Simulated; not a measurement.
# V_Sr (−2) in a 54-atom cell of SrO (Fm-3m), part 2 of 2

Aim: the structure, spin and electronic states of V_Sr in SrO (Fm-3m) with charge −2. The model is a cell of 54 host atoms with 1 Sr taken out.

Plane-wave PAW DFT, r2SCAN; relaxation and single points of a defect supercell at fixed charge in a uniform background.

So far: Set-up; Relaxation, r2SCAN.

### Step 3. Single point on the relaxed structure

Level of this step: plane-wave PAW DFT, r2SCAN; single point of a charged defect supercell on the structure relaxed with r2SCAN; PAW set soft_1.

Defect states can disperse in a cell of this size, so the energy is taken again at a 2×2×2 shifted mesh, on the relaxed structure. This run also reports how far each state near the gap is spread.

The sampling is now a 2×2×2 shifted mesh.

qm2.point/input.yaml

```yaml
crystal:
  checkpoint: "../qm2.relax.run"
  host: checkpoint
total_charge: -2
basis:
  ecutwfc: 500
  xc_grid: 2
hamiltonian:
  xc: r2scan
  pseudopotentials: { kind: paw, paw: { folder: soft_1 } }
kpoints:
  mp_grid: { grid: [2, 2, 2], shift: [0.5, 0.5, 0.5] }
scf:
  occupations: { method: fermi_dirac, width: 0.01 }
  max_iter: 80
output:
  forces: true
  eigenvalues: true
  charged_corrections:
    epsilon: 3.86
    static_epsilon: 21.43
    defect_position: [0.5, 0.5, 0.5]
  eigenstates: { localisation: true }
  populations: true
checkpoint:
  read: "../qm2.relax.run"
  write: "../qm2.point.run"
  compress: false
  write_wavefunctions: false
  write_every: 100000
```

Run with:

```bash
$ dft run input.yaml --threads 4 --pin off --max-ram 15073MiB --backend cpu --events-out ev --progress --plain --runs-dir out
```

Numbers of over 12 decimals in the logs are rounded to 6 here.

The program printed:

```text
[...]
crystal.checkpoint: the structure is that of <dir>, a `relax` run, at its step 5: its result, under r2scan at a charge of -2 e; 53 atoms read, 0 with a starting moment; crystal.structure_sha256 for this input is
[...]
Crystal: 53 atoms, lattice volume = 927.516 Å³
Basis set: ecut = 500 eV, 23505 PW (Γ), exchange–correlation on 160×160×160 points (8 copies of the dense FFT grid, shifted against one another)
Bands: 265, of which v1, the nominal top of the filled ones, is band 212 counted from 1 (211 counted from 0)
Symmetry: 1 space group operations
[...]
k-points: 4 of 8 (time reversal used)
[...]
Stability of the state it starts from, as read at its close in the unpolarized treatment: not read negative (Ritz values of 1 − χ₀K, real part plus size of imaginary part, from 1.0 to 1.9, by its mixing steps under no symmetry)
[...]
SCF iter   1: F=—  HF=-107853.111787 eV  |F-HF|=—  |Δ(HF+E_count)|=         —  Δρ=5.31e-4  dr2=2.73e-3  dr2_τ=1.44e-4  ethr=3.68e-7  ⟨swp⟩=12.8  Hψ=10386  notcnv=0  defer=9
eigensolver tolerance schedule calibrated: the retry pair's looser diagonalisation under-reported the residual by θ = 0.43 (0.11/decade); [...]
[...]
SCF iter   2: F=—  HF=-107853.111204 eV  |F-HF|=—  |Δ(HF+E_count)|=   5.83e-4  Δρ=2.60e-4  dr2=2.86e-4  dr2_τ=1.10e-4  ethr=3.68e-7  ⟨swp⟩=2.8  Hψ=1970  notcnv=0  defer=7
[...]
SCF iter   6: F=-107853.112895 eV  HF=-107853.112895 eV  |F-HF|=3.06e-8  |Δ(HF+E_count)|=   5.21e-8  Δρ=2.71e-6  dr2=5.60e-8  dr2_τ=9.10e-9  ethr=1.98e-11  ⟨swp⟩=19.0  Hψ=7300  notcnv=0
SCF 1 converged in 6 iterations: F = -107853.112895 eV  dr2 = 5.60e-8
[...]
SCF converged after 6 iterations
Free energy (F): -107853.112895 eV
[...]
Internal energy: -107853.112895 eV  (E = F + TS)
E sigma→0 (E₀):  -107853.112895 eV
Fermi energy:    9.258473 eV
[...]
--- Forces (eV/Å), atoms counted from 1 ---
  atom   1  Sr     0.00217135     0.00272828     0.00257369
  atom   2  O     -0.00015652     0.00006328    -0.00116623
  [... 8 atoms left out ...]
  atom  11  Sr     0.00040576     0.00053519    -0.00023611
  [... 11 atoms left out ...]
  atom  23  Sr    -0.00035855     0.00041736    -0.00055908
  [... 4 atoms left out ...]
  atom  28  Sr     0.00317809     0.00393343     0.00005966
  atom  29  O      0.00199665     0.00247831     0.00217789
  [... 2 atoms left out ...]
  atom  32  Sr     0.00374174     0.00019273     0.00398980
  atom  33  O      0.00240721     0.00216037     0.00147309
  [... 1 atom left out ...]
  atom  35  O     -0.00085481    -0.00256720    -0.00124445
  [... 9 atoms left out ...]
  atom  45  O      0.00165601     0.00048400     0.00114292
  [... 1 atom left out ...]
  atom  47  O     -0.00126021    -0.00084961    -0.00243936
  [... 3 atoms left out ...]
  atom  51  O     -0.00087530    -0.00171704    -0.00163991
  [... 2 atoms left out ...]
  max |Σ_I F_I| component: 9.43e-3 eV/Å
--- Charged-cell corrections in eV (Makov–Payne, q = -2.000 e, ε = 3.860 of the electrons, 21.430 with the ions) ---
[...]
E_corr1          = +2.209667  (monopole, q²α_M/2εL)
  F Makov-Payne    = n/a  (the rows are of the electrons' constant alone; dft place-levels tells what screens the charge)
[...]
--- Band table (eV) ---
[...]
[... further k-points left out ...]
--- Löwdin populations: 53 sites ---
  site symbol       q [e]
     0     Sr      8.3355
     1      O      7.3967
  [... 8 atoms left out ...]
    10     Sr      8.3300
  [... 11 atoms left out ...]
    22     Sr      8.3300
  [... 4 atoms left out ...]
    27     Sr      8.3299
    28      O      7.3913
  [... 2 atoms left out ...]
    31     Sr      8.3299
    32      O      7.3913
  [... 1 atom left out ...]
    34      O      7.3913
  [... 9 atoms left out ...]
    44      O      7.3913
  [... 1 atom left out ...]
    46      O      7.3913
  [... 3 atoms left out ...]
    50      O      7.3913
  [... 2 atoms left out ...]
  spilling = 0.018682 (of n_electrons = 424.000000)
```

It took 2.4 min on 4 threads of Arm Neoverse V1, shared host; peak memory 5.5 GiB; 9.3 min of CPU time.

Under r2SCAN at a 2×2×2 shifted mesh the largest force component on this structure is 0.01 eV/Å.

States next to the filling edge at the first k-point, on the run's own zero (eigenstates.tsv). The participation number counts the atoms that a state is spread over, of 53; bands count from 0.

```
spin  band  energy (eV)  occupation  participation  largest share on  share
both   206        6.999        2.00           20.2               O51   0.08
both   207        6.999        2.00           20.2               O47   0.08
both   208        7.021        2.00           19.5               O45   0.07
both   209        7.063        2.00           12.3                O2   0.15
both   210        7.253        2.00            8.7               O51   0.18
both   211        7.253        2.00            8.7               O47   0.16
both   212       11.437        0.00           45.3               Sr1   0.04
both   213       11.493        0.00           46.8               Sr1   0.03
both   214       11.493        0.00           46.8               Sr1   0.03
both   215       11.955        0.00           52.3               O29   0.02
both   216       12.019        0.00           46.0              Sr17   0.03
```

Under r2SCAN at the first k-point of a 2×2×2 shifted mesh, the highest filled state is spread over 9 of 53 atoms, and the lowest empty one, 4.18 eV above it, is spread over 45 of 53 atoms.

Valence electrons by atom (Löwdin), nearest atoms first, with the excess over far atoms of the same element, which can also hold differences between inequivalent host sites (the log counts sites from 0):

```
atom  distance from the centre (Å)  electrons  excess
 O35                          2.79      7.391   0.009
 O47                          2.79      7.391   0.009
 O29                          2.79      7.391   0.009
 O51                          2.80      7.391   0.009
 O33                          2.80      7.391   0.009
 O45                          2.80      7.391   0.009
Sr28                          3.56      8.330  -0.006
Sr11                          3.56      8.330  -0.006
```

From the caveats of place-levels on the r2SCAN run of this state at a 2×2×2 shifted mesh, each cut to its opening words:

- charge −2: it parts from the run at its places by a charge that spreads by about 4 Å along one vector (1.5 Å or more is wide), by its potential at epsilon 3.86, taken for [...]
- charge −2: its alignment with the host at atomic sites is doubtful: the cell is too small to show whether the defect's potential has decayed: take a larger one

### Step 4. Summary of results

```json
{
 "charge": "−2",
 "total moment": "none, the run has no spin polarisation",
 "energy gained in the first finished relaxation of this state as set up": "2.25 eV, from the randomly displaced start",
 "largest displacement from the ideal sites": "0.21 Å",
 "atoms nearest to the centre": "O 2.79, O 2.79, O 2.79, O 2.80, O 2.80, O 2.80 Å",
 "highest filled state at the first k-point": "spread over 9 of 53 atoms",
 "lowest empty state at the first k-point": "4.18 eV above it, spread over 45 of 53 atoms"
}
```

In words: At charge −2 the cell relaxes by 2.25 eV from its start (a figure that depends in part on that start) in its first finished relaxation; after the last one (r2SCAN) atoms stand up to 0.21 Å from the ideal sites; at the first k-point the highest filled state is spread over 9 of 53 atoms and the lowest empty one lies 4.18 eV above it. place-levels (r2SCAN) holds charge −2 at 0 μB, and puts (−1/−2) at 0.40 eV above the valence top, with a gap of 3.80 eV. The energy fell by 2.252 eV from the randomly displaced start; against the sites as typed, O51 ends farthest off, by 0.21 Å, once the mean shift is taken out. Against a neutral run at the same places, place-levels reads the difference in charge as wide (3.97 Å where it is widest against the cell, wide from 1.55 Å); the carrier so read can be that of either run. What this leaves open: r2SCAN makes the gap too small and tends to spread out bound carriers.

[Logs are printed without paths, hosts, clocks, repeated set-up lines and the standing remarks that a program may print on its own settings, such as how far it seeks lower states.]

[Hosts, paths, dates, database ids (printed as entryN), source tags and the programs' standing remarks are cut or masked in the printed files.]

[A defect's name tells the site on which it was built; relaxed atoms can leave that site.]

[For some hosts the program warned that the k-mesh of the response run may be too coarse for force constants and the static dielectric constant; such warnings are not shown here.]
